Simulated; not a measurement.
# Li2FeCl4: paramagnetic NMR shifts

How far does Fe shift the 7Li and 35Cl resonances of Li2FeCl4 at 340 K?

Program: an electronic-structure code. Level of theory: DFT, PBEsol+U, plane-wave PAW, default files (PAW set soft_2), collinear spin, scalar-relativistic. Results are calculated unless marked as measured.

### Step 1. The starting structure

Symmetry: Imma, No. 74, orthorhombic system. The conventional cell has a = 7.384 Å, b = 7.430 Å, c = 10.317 Å, α = 90.00°, β = 90.00°, γ = 90.00°. Nearest to Fe lie 6 Cl at 2.43 to 2.53 Å. Nearest to Cl lie 3 Li at 2.37 to 2.55 Å and 1 Fe at 2.43 Å. Cl has 2 Li at 2.43 to 2.58 Å and 2 Fe at 2.53 Å nearest. Nearest to Li lie 4 Cl at 2.37 to 2.43 Å. Li has 6 Cl at 2.55 to 2.58 Å nearest. Farther neighbours and most contacts between anions are not listed.

The cell is a computed entry of the Materials Project; it need not be the form that is stable at ambient conditions. The atoms were relaxed beforehand at this level of theory at fixed cell, with all moments parallel.

### Step 2. All moments parallel

The hyperfine field is read from the state with all Fe moments parallel, which stands for the saturated paramagnet. A Hubbard U holds the open shell closer to the ion than the plain functional does, which changes how much spin reaches the ligands.

File input.yaml:

```yaml
crystal:
  lattice:
    - [-3.692137, 3.715065, 5.158377]
    - [3.692137, -3.715065, 5.158377]
    - [3.692137, 3.715065, -5.158377]
  atoms:
    - { symbol: Fe, position: [0.0, 0.5, 0.5], spin: 4.0 }
    - { symbol: Fe, position: [0.5, 0.5, 0.0], spin: 4.0 }
    - { symbol: Cl, position: [0.2793017716, 0.264618121, 0.0146836506] }
    - { symbol: Cl, position: [0.7499344705, 0.264618121, 0.4853163494] }
    - { symbol: Cl, position: [0.7500290742, 0.7318955898, 0.4818665156] }
    - { symbol: Cl, position: [0.7500290742, 0.2681625586, 0.0181334844] }
    - { symbol: Cl, position: [0.7206982284, 0.735381879, 0.9853163494] }
    - { symbol: Cl, position: [0.2500655295, 0.735381879, 0.5146836506] }
    - { symbol: Cl, position: [0.2499709258, 0.2681044102, 0.5181334844] }
    - { symbol: Cl, position: [0.2499709258, 0.7318374414, 0.9818665156] }
    - { symbol: Li, position: [0.8866157758, 0.1366157758, 0.75] }
    - { symbol: Li, position: [0.1133842242, 0.8633842242, 0.25] }
    - { symbol: Li, position: [0.5, 0.0, 0.0] }
    - { symbol: Li, position: [0.5, 0.5, 0.5] }
magnetization:
  spin_polarized: true
kpoints:
  mp_grid: { grid: [5, 5, 5] }
scf:
  lower_state_search: "off"
  occupations: { method: fermi_dirac, width: 0.02 }
hamiltonian:
  xc: pbesol
  hubbard: [{ species: Fe, l: d, u_eff: 4 }]
output:
  efg:
    contact_densities: true
    quadrupole_moments_barn: { Cl: -0.08112, Li: -0.0401 }
  forces: false
  write_density: true
  write_potential: true
  elf: true
  volumetric_format: npy
```

The run is started by

```bash
$ dft run input.yaml --threads 4 --pin off --max-ram 8192MiB --backend cpu --events-out ev --progress --plain --runs-dir out
```

Numbers of over 12 decimals in the logs are rounded to 6 here.

The program printed:

```text
[a pick of lines, long numbers rounded; other set-up, energy and force rows are left out]
Functional definition: PBEsol
Crystal: 14 atoms, lattice volume = 283.020 Å³
Basis set: ecut = 420 eV, 5577 PW (Γ)
Symmetry: 8 space group operations
Magnetic group: BNS 74.554 (UNI 652), of the structure as read, at distance tolerance 6.6e-5 Å
k-points: 27 of 125
Functional: x = pbesol(κ = 0.804, μ = 0.123457), c = pbesol(β = 0.046)
SCF iter   1: F=—  HF=-18241.294996 eV  |F-HF|=—  |Δ(HF+E_count)|=         —  Δρ=2.80e-1 (↑6.15e-2 ↓2.80e-1)  dr2=3.85e2  dr2_m=3.33e1  M=1.957 μB ∫|m|=2.003 μB  β_m=0.30  ethr=3.10e-3  ⟨swp⟩=8.3  Hψ=16668  notcnv=0  defer=91
preconditioner: auto → Kerker (q_TF=auto, 2.294 Å⁻¹)  [metal: Δε(μ)=0.001 eV  Ē_g=11.620 eV  σ=0.020 eV  W_gap=0.01  n_scr=58 (ndim 8)  ℏωp=19.2 eV  f_vac=0.004  D(μ)=25.84/eV (n_scr^D=330)]
SCF iter   2: F=—  HF=-18215.722234 eV  |F-HF|=—  |Δ(HF+E_count)|=    2.56e1  Δρ=5.89e-2 (↑5.89e-2 ↓5.37e-2)  dr2=1.96e1  dr2_m=1.35e-1  M=8.006 μB ∫|m|=8.099 μB  β_m=0.30  ethr=3.10e-3  ⟨swp⟩=4.4  Hψ=10422  notcnv=0  defer=366
SCF iter   3: F=—  HF=-18210.934832 eV  |F-HF|=—  |Δ(HF+E_count)|=    4.79e0  Δρ=3.28e-2 (↑2.18e-2 ↓3.28e-2)  dr2=3.82e0  dr2_m=3.18e-1  M=8.000 μB ∫|m|=8.041 μB  β_m=0.30  ethr=3.10e-3  ⟨swp⟩=3.5  Hψ=7784  notcnv=0  defer=564
SCF iter   4: F=—  HF=-18211.158885 eV  |F-HF|=—  |Δ(HF+E_count)|=   2.24e-1  Δρ=2.74e-2 (↑8.33e-3 ↓2.74e-2)  dr2=1.45e0  dr2_m=4.17e-1  M=8.000 μB ∫|m|=8.036 μB  β_m=0.53  ethr=3.10e-3  ⟨swp⟩=2.4  Hψ=7307  notcnv=0  defer=560
SCF iter   5: F=—  HF=-18212.692840 eV  |F-HF|=—  |Δ(HF+E_count)|=    1.53e0  Δρ=1.06e-2 (↑3.85e-3 ↓1.06e-2)  dr2=4.58e-1  dr2_m=5.70e-2  M=8.000 μB ∫|m|=8.039 μB  β_m=0.67  ethr=1.45e-3  ⟨swp⟩=2.1  Hψ=5664  notcnv=0  defer=559
SCF iter   6: F=—  HF=-18212.900520 eV  |F-HF|=—  |Δ(HF+E_count)|=   2.08e-1  Δρ=2.90e-3 (↑1.89e-3 ↓2.90e-3)  dr2=1.09e-1  dr2_m=1.89e-3  M=8.000 μB ∫|m|=8.043 μB  β_m=0.84  ethr=4.58e-4  ⟨swp⟩=3.2  Hψ=6243  notcnv=0  defer=558
SCF iter   7: F=—  HF=-18212.902455 eV  |F-HF|=—  |Δ(HF+E_count)|=   1.93e-3  Δρ=1.55e-3 (↑1.02e-3 ↓1.55e-3)  dr2=2.50e-2  dr2_m=1.08e-3  M=8.000 μB ∫|m|=8.040 μB  β_m=0.92  ethr=1.09e-4  ⟨swp⟩=3.3  Hψ=6047  notcnv=0  defer=557
SCF iter   8: F=—  HF=-18212.911487 eV  |F-HF|=—  |Δ(HF+E_count)|=   9.03e-3  Δρ=1.20e-3 (↑4.11e-4 ↓1.20e-3)  dr2=6.13e-3  dr2_m=8.84e-4  M=8.000 μB ∫|m|=8.039 μB  β_m=0.96  ethr=2.50e-5  ⟨swp⟩=2.2  Hψ=5762  notcnv=0  defer=559
SCF iter   9: F=—  HF=-18212.919884 eV  |F-HF|=—  |Δ(HF+E_count)|=   8.40e-3  Δρ=8.68e-4 (↑1.75e-4 ↓8.68e-4)  dr2=9.62e-4  dr2_m=4.83e-4  M=8.000 μB ∫|m|=8.039 μB  β_m=0.98  ethr=6.13e-6  ⟨swp⟩=2.3  Hψ=6063  notcnv=0  defer=559
SCF iter  10: F=—  HF=-18212.928193 eV  |F-HF|=—  |Δ(HF+E_count)|=   8.31e-3  Δρ=7.99e-4 (↑2.04e-4 ↓7.99e-4)  dr2=8.64e-4  dr2_m=4.00e-4  M=8.000 μB ∫|m|=8.037 μB  β_m=0.99  ethr=9.62e-7  ⟨swp⟩=2.5  Hψ=6295  notcnv=0  defer=559
[...]
SCF iter  24: F=—  HF=-18212.963565 eV  |F-HF|=—  |Δ(HF+E_count)|=   7.12e-4  Δρ=3.15e-4 (↑1.11e-5 ↓3.15e-4)  dr2=6.91e-5  dr2_m=6.43e-5  M=8.000 μB ∫|m|=8.033 μB  β_m=0.23  ethr=6.94e-8  ⟨swp⟩=2.5  Hψ=6042  notcnv=0  defer=551
SCF iter  25: F=—  HF=-18212.964150 eV  |F-HF|=—  |Δ(HF+E_count)|=   5.85e-4  Δρ=2.81e-4 (↑1.06e-5 ↓2.81e-4)  dr2=5.67e-5  dr2_m=5.09e-5  M=8.000 μB ∫|m|=8.033 μB  β_m=0.49  ethr=6.91e-8  ⟨swp⟩=2.8  Hψ=5951  notcnv=0  defer=551
SCF iter  26: F=—  HF=-18212.965095 eV  |F-HF|=—  |Δ(HF+E_count)|=   9.45e-4  Δρ=1.56e-4 (↑9.07e-6 ↓1.56e-4)  dr2=2.09e-5  dr2_m=1.58e-5  M=8.000 μB ∫|m|=8.033 μB  β_m=0.85  ethr=5.67e-8  ⟨swp⟩=3.0  Hψ=8843  notcnv=0  defer=551
SCF iter  27: F=—  HF=-18212.965178 eV  |F-HF|=—  |Δ(HF+E_count)|=   8.31e-5  Δρ=9.39e-5 (↑1.45e-5 ↓9.39e-5)  dr2=8.87e-6  dr2_m=5.73e-6  M=8.000 μB ∫|m|=8.033 μB  β_m=0.46  ethr=2.09e-8  ⟨swp⟩=2.0  Hψ=5888  notcnv=0  defer=551
SCF iter  28: F=—  HF=-18212.965264 eV  |F-HF|=—  |Δ(HF+E_count)|=   8.54e-5  Δρ=4.55e-5 (↑5.92e-6 ↓4.55e-5)  dr2=3.17e-6  dr2_m=1.31e-6  M=8.000 μB ∫|m|=8.033 μB  β_m=0.88  ethr=8.87e-9  ⟨swp⟩=3.0  Hψ=7621  notcnv=0  defer=551
SCF iter  29: F=—  HF=-18212.965262 eV  |F-HF|=—  |Δ(HF+E_count)|=   1.75e-6  Δρ=4.75e-5 (↑1.33e-5 ↓4.75e-5)  dr2=3.20e-6  dr2_m=1.37e-6  M=8.000 μB ∫|m|=8.033 μB  β_m=0.94  ethr=3.17e-9  ⟨swp⟩=3.0  Hψ=8606  notcnv=0  defer=551
SCF iter  30: F=—  HF=-18212.965276 eV  |F-HF|=—  |Δ(HF+E_count)|=   1.40e-5  Δρ=2.32e-5 (↑3.37e-6 ↓2.32e-5)  dr2=8.28e-7  dr2_m=3.46e-7  M=8.000 μB ∫|m|=8.033 μB  β_m=0.97  ethr=3.17e-9  ⟨swp⟩=3.0  Hψ=6595  notcnv=0  defer=551
SCF iter  31: F=—  HF=-18212.965277 eV  |F-HF|=—  |Δ(HF+E_count)|=   5.85e-7  Δρ=3.17e-5 (↑2.71e-6 ↓3.17e-5)  dr2=1.02e-6  dr2_m=6.41e-7  M=8.000 μB ∫|m|=8.033 μB  β_m=0.99  ethr=8.28e-10  ⟨swp⟩=2.4  Hψ=5851  notcnv=0  defer=551
SCF iter  32: F=—  HF=-18212.965278 eV  |F-HF|=—  |Δ(HF+E_count)|=   1.17e-6  Δρ=2.50e-5 (↑1.69e-6 ↓2.50e-5)  dr2=5.08e-7  dr2_m=4.04e-7  M=8.000 μB ∫|m|=8.033 μB  β_m=0.93  ethr=8.28e-10  ⟨swp⟩=2.0  Hψ=5822  notcnv=0  defer=551
SCF iter  33: F=-18212.965279 eV  HF=-18212.965279 eV  |F-HF|=4.99e-9  |Δ(HF+E_count)|=   1.42e-6  Δρ=1.67e-6 (↑4.27e-7 ↓1.67e-6)  dr2=9.41e-9  dr2_m=1.66e-9  M=8.000 μB ∫|m|=8.033 μB  ethr=1.00e-10  ⟨swp⟩=12.7  Hψ=18781  notcnv=0
SCF 1 converged in 33 iterations: F = -18212.965279 eV  dr2 = 9.41e-9
SCF converged after 33 iterations
Magnetization: 8.0000 μB (54.0000 up, 46.0000 down)
Absolute magnetization: 8.0333 μB (∫|ρ↑−ρ↓|, with the PAW one-centre terms)
Per-site moments (μB) at R_I (Å): [(3.561224, 1.002716), (3.561224, 1.002716), (0.035045, 0.977159), (0.035045, 0.977159), (0.051086, 1.002463), (0.051086, 1.002463), (0.035045, 0.977159), (0.035045, 0.977159), (0.051086, 1.002463), (0.051086, 1.002463), (0.00340228, 0.977159), (0.00340228, 0.977159), (0.00176916, 1.050679), (0.00176916, 1.050679)]
Free energy (F): -18212.965279 eV
Fermi energy:    4.268656 eV
--- PAW observables at the nuclei: V_zz in 10²¹ V/m², potentials from the cell's mean, atoms counted from 1 ---
  atom   1  Fe V_zz =   +18.396384   η = 0.1553   by run symmetry: allowed
            electrostatic potential = -3197.502810 V   contact ρ = 100331.144488 e/Å³   contact ρ_s (e/Å³): all electrons -3.416160, valence +5.350193
  atom   2  Fe V_zz =   +18.396384   η = 0.1553   by run symmetry: allowed
            electrostatic potential = -3197.502810 V   contact ρ = 100331.144488 e/Å³   contact ρ_s (e/Å³): all electrons -3.416160, valence +5.350193
  atom   3  Cl V_zz =    +6.126410   η = 0.4070   by run symmetry: allowed   C_q = -12.0168 MHz
            electrostatic potential = -1773.150197 V   contact ρ = 24016.268058 e/Å³   contact ρ_s (e/Å³): all electrons +0.380113, valence +0.394960
  atom   4  Cl V_zz =    +6.126410   η = 0.4070   by run symmetry: allowed   C_q = -12.0168 MHz
            electrostatic potential = -1773.150197 V   contact ρ = 24016.268058 e/Å³   contact ρ_s (e/Å³): all electrons +0.380113, valence +0.394960
  atom   5  Cl V_zz =    -4.703332   η = 0.0723   by run symmetry: allowed   C_q = +9.2255 MHz
            electrostatic potential = -1772.947061 V   contact ρ = 24016.799733 e/Å³   contact ρ_s (e/Å³): all electrons +0.775788, valence +0.794336
  atom   6  Cl V_zz =    -4.703332   η = 0.0723   by run symmetry: allowed   C_q = +9.2255 MHz
            electrostatic potential = -1772.947061 V   contact ρ = 24016.799733 e/Å³   contact ρ_s (e/Å³): all electrons +0.775788, valence +0.794336
  atom   7  Cl V_zz =    +6.126410   η = 0.4070   by run symmetry: allowed   C_q = -12.0168 MHz
            electrostatic potential = -1773.150197 V   contact ρ = 24016.268058 e/Å³   contact ρ_s (e/Å³): all electrons +0.380113, valence +0.394960
  atom   8  Cl V_zz =    +6.126410   η = 0.4070   by run symmetry: allowed   C_q = -12.0168 MHz
            electrostatic potential = -1773.150197 V   contact ρ = 24016.268058 e/Å³   contact ρ_s (e/Å³): all electrons +0.380113, valence +0.394960
  atom   9  Cl V_zz =    -4.703332   η = 0.0723   by run symmetry: allowed   C_q = +9.2255 MHz
            electrostatic potential = -1772.947061 V   contact ρ = 24016.799733 e/Å³   contact ρ_s (e/Å³): all electrons +0.775788, valence +0.794336
  atom  10  Cl V_zz =    -4.703332   η = 0.0723   by run symmetry: allowed   C_q = +9.2255 MHz
            electrostatic potential = -1772.947061 V   contact ρ = 24016.799733 e/Å³   contact ρ_s (e/Å³): all electrons +0.775788, valence +0.794336
  atom  11  Li V_zz =    +0.012579   η = 0.6505   by run symmetry: allowed   C_q = -0.0122 MHz
            electrostatic potential = -165.291550 V   contact ρ = 92.891710 e/Å³   contact ρ_s (e/Å³): all electrons +0.010883, valence +0.010644
  atom  12  Li V_zz =    +0.012579   η = 0.6505   by run symmetry: allowed   C_q = -0.0122 MHz
            electrostatic potential = -165.291550 V   contact ρ = 92.891710 e/Å³   contact ρ_s (e/Å³): all electrons +0.010883, valence +0.010644
  atom  13  Li V_zz =    +0.025012   η = 0.3590   by run symmetry: allowed   C_q = -0.0243 MHz
            electrostatic potential = -165.320425 V   contact ρ = 92.817205 e/Å³   contact ρ_s (e/Å³): all electrons +0.008976, valence +0.008783
  atom  14  Li V_zz =    +0.025012   η = 0.3590   by run symmetry: allowed   C_q = -0.0243 MHz
            electrostatic potential = -165.320425 V   contact ρ = 92.817205 e/Å³   contact ρ_s (e/Å³): all electrons +0.008976, valence +0.008783
--- Band table (eV; the first three rows and the last of 54) ---
  k-point 0 ↑: bands = ["-85.4095", "-85.4094", "-52.6243", "-52.6241", "-51.0950", "-51.0948", "-50.9999", "-50.9980", "-40.7781", "-40.7780", "-40.6823", "-40.6815", "-11.6330", "-11.0688", "-10.9965", "-10.9395", "-10.8953", "-10.8763", "-10.8298", "-10.8068", "-2.3332", "-2.3248", "-2.2812", "-2.1678", "-1.9588", "-1.9286", "-1.9221", "-1.7600", "-1.6364", "-1.4722", "-0.9966", "-0.7813", "-0.7702", "-0.2717", "- [...]
  k-point 1 ↑: bands = ["-85.4095", "-85.4094", "-52.6243", "-52.6242", "-51.0950", "-51.0948", "-50.9997", "-50.9982", "-40.7781", "-40.7780", "-40.6822", "-40.6816", "-11.5744", "-11.1084", "-11.0092", "-10.9651", "-10.8928", "-10.8789", "-10.8231", "-10.8132", "-2.3460", "-2.3174", "-2.2450", "-2.1257", "-1.9616", "-1.8944", "-1.7948", "-1.7503", "-1.6272", "-1.5503", "-0.9696", "-0.6528", "-0.4878", "-0.3107", "0 [...]
  k-point 2 ↑: bands = ["-85.4094", "-85.4094", "-52.6243", "-52.6242", "-51.0949", "-51.0949", "-50.9993", "-50.9987", "-40.7781", "-40.7780", "-40.6820", "-40.6817", "-11.4203", "-11.2353", "-11.0266", "-11.0146", "-10.8880", "-10.8837", "-10.8140", "-10.8131", "-2.3646", "-2.3475", "-2.1140", "-2.0330", "-1.9708", "-1.9705", "-1.8217", "-1.7785", "-1.3955", "-1.2090", "-1.0048", "-0.6186", "-0.3087", "-0.0383", "0 [...]
  k-point 26 ↓: bands = ["-81.2658", "-81.2657", "-47.9200", "-47.9198", "-47.3387", "-47.3384", "-47.2986", "-47.2960", "-40.7750", "-40.7750", "-40.6807", "-40.6800", "-11.3573", "-11.0515", "-10.9631", "-10.9210", "-10.8551", "-10.7756", "-10.7440", "-10.6646", "-1.1285", "-1.0205", "-0.5674", "-0.2984", "-0.2836", "-0.0999", "0.0328", "0.1922", "0.2874", "0.3319", "0.3346", "0.3539", "0.4028", "0.8009", "0.9236", [...]
Occupation matrices written to <dir>
```

Wall time 27 s (4 threads of Intel Xeon 6975P-C (Granite Rapids), shared host); peak memory 1.4 GiB; 100 s of CPU time.

The cell holds 8.00 μB on 2 Fe, so S = 2.00. The contact field is B = (2μ₀/3) μB ρ_s, 7.769 T for 1 e/Å³, and A_iso = γB/(2πS) sums over all ions. The valence part leaves out the polarisation of the shells that the files keep in the core (H has none; for Li and Na most or all inner electrons count as valence):

```
 site  atom  atoms in cell                            links to Fe  field (T)  valence part (T)  A_iso (MHz)
Li(1)    11              2  6 Fe through links of 121 to 124° (6)     0.0846            0.0827        0.700
Li(2)    13              2    4 Fe through links of 92 to 95° (8)     0.0697            0.0682        0.577
Cl(1)     3              4               bonded to 1 Fe at 2.43 Å       2.95              3.07         6.17
Cl(2)     5              4               bonded to 2 Fe at 2.53 Å       6.03              6.17         12.6
```

Spin density in the bc plane of the conventional cell at fractional x = 0.000, with atoms of Fe and Cl and Li within 0.2 Å of it.

Ten even steps from '0' (0.0 e/Å³) to '9' (6.8 e/Å³), each cell a mean:
```
000000000000000000000
000000000000000000000
000000000000000000000
000000000000000000000
000000000000000000000
000000000000000000000
000000000000000000000
000000000000000000000
000000000000000000000
000000000000000000000
210000000121000000001
920000000295000000006
610000000164000000005
100000000010000000000
000000000000000000000
000000000000000000000
000000000000000000000
000000000000000000000
000000000000000000000
000000000000000000000
000000000000000000000
000000000000000000000
000000000000000000000
000000000000000000000
```
Columns run along b (7.4 Å), rows up along c (10.3 Å), edges of the conventional cell, whose origin can differ from the input's. Atoms in or near the plane, at fractional coordinates: Fe at (0.50, 0.50), Fe at (0.00, 0.50), Cl at (0.01, 0.26), Cl at (0.49, 0.26), Cl at (0.99, 0.74), Cl at (0.51, 0.74), Li at (0.75, 0.14), Li at (0.25, 0.86).

### Step 3. Spin flips

Above the ordering point the moments are not free: their couplings set the Weiss constant, which scales every shift. Reversing one ion measures these couplings, and shows at once how much of each shift that ion sends.

Edit input.yaml of step 2 so:

```diff
@@ -6,4 +6,4 @@
   atoms:
-    - { symbol: Fe, position: [0.0, 0.5, 0.5], spin: 4.0 }
-    - { symbol: Fe, position: [0.5, 0.5, 0.0], spin: 4.0 }
+    - { symbol: Fe, position: [0.0, 0.5, 0.5], spin: -3.6 }
+    - { symbol: Fe, position: [0.5, 0.5, 0.0], spin: 3.6 }
     - { symbol: Cl, position: [0.2793017716, 0.264618121, 0.0146836506] }
@@ -35,5 +35 @@
   forces: false
-  write_density: true
-  write_potential: true
-  elf: true
-  volumetric_format: npy
```

The program printed:

```text
[a pick of lines, long numbers rounded; other set-up, energy and force rows are left out]
[...]
atom   1  Fe V_zz =   +18.448786   η = 0.1703   by run symmetry: allowed
[...]
atom   2  Fe V_zz =   +18.448719   η = 0.1702   by run symmetry: allowed
[...]
atom   3  Cl V_zz =    +6.112754   η = 0.4097   by run symmetry: allowed   C_q = -11.9900 MHz
[...]
atom   4  Cl V_zz =    +6.112692   η = 0.4097   by run symmetry: allowed   C_q = -11.9899 MHz
[...]
atom   5  Cl V_zz =    -4.696517   η = 0.0696   by run symmetry: allowed   C_q = +9.2121 MHz
[...]
atom   6  Cl V_zz =    -4.696517   η = 0.0696   by run symmetry: allowed   C_q = +9.2121 MHz
[...]
atom   7  Cl V_zz =    +6.112754   η = 0.4097   by run symmetry: allowed   C_q = -11.9900 MHz
[...]
atom   8  Cl V_zz =    +6.112692   η = 0.4097   by run symmetry: allowed   C_q = -11.9899 MHz
[...]
atom   9  Cl V_zz =    -4.696517   η = 0.0696   by run symmetry: allowed   C_q = +9.2121 MHz
[...]
atom  10  Cl V_zz =    -4.696517   η = 0.0696   by run symmetry: allowed   C_q = +9.2121 MHz
[...]
atom  11  Li V_zz =    +0.012676   η = 0.6801   by run symmetry: allowed   C_q = -0.0123 MHz
[...]
atom  12  Li V_zz =    +0.012676   η = 0.6801   by run symmetry: allowed   C_q = -0.0123 MHz
[...]
atom  13  Li V_zz =    +0.025214   η = 0.3555   by run symmetry: allowed   C_q = -0.0244 MHz
[...]
atom  14  Li V_zz =    +0.025214   η = 0.3555   by run symmetry: allowed   C_q = -0.0244 MHz
[...]
Occupation matrices written to <dir>
```

Wall time 50 s (4 threads); peak memory 1.8 GiB; 3.3 min of CPU time.

(Part 1 of 2 ends here.)

[Logs are printed without paths, hosts, clocks, repeated set-up lines and the standing remarks that a program may print on its own settings, such as how far it seeks lower states.]

[Hosts, paths, dates, database ids (printed as entryN), source tags and the programs' standing remarks are cut or masked in the printed files.]
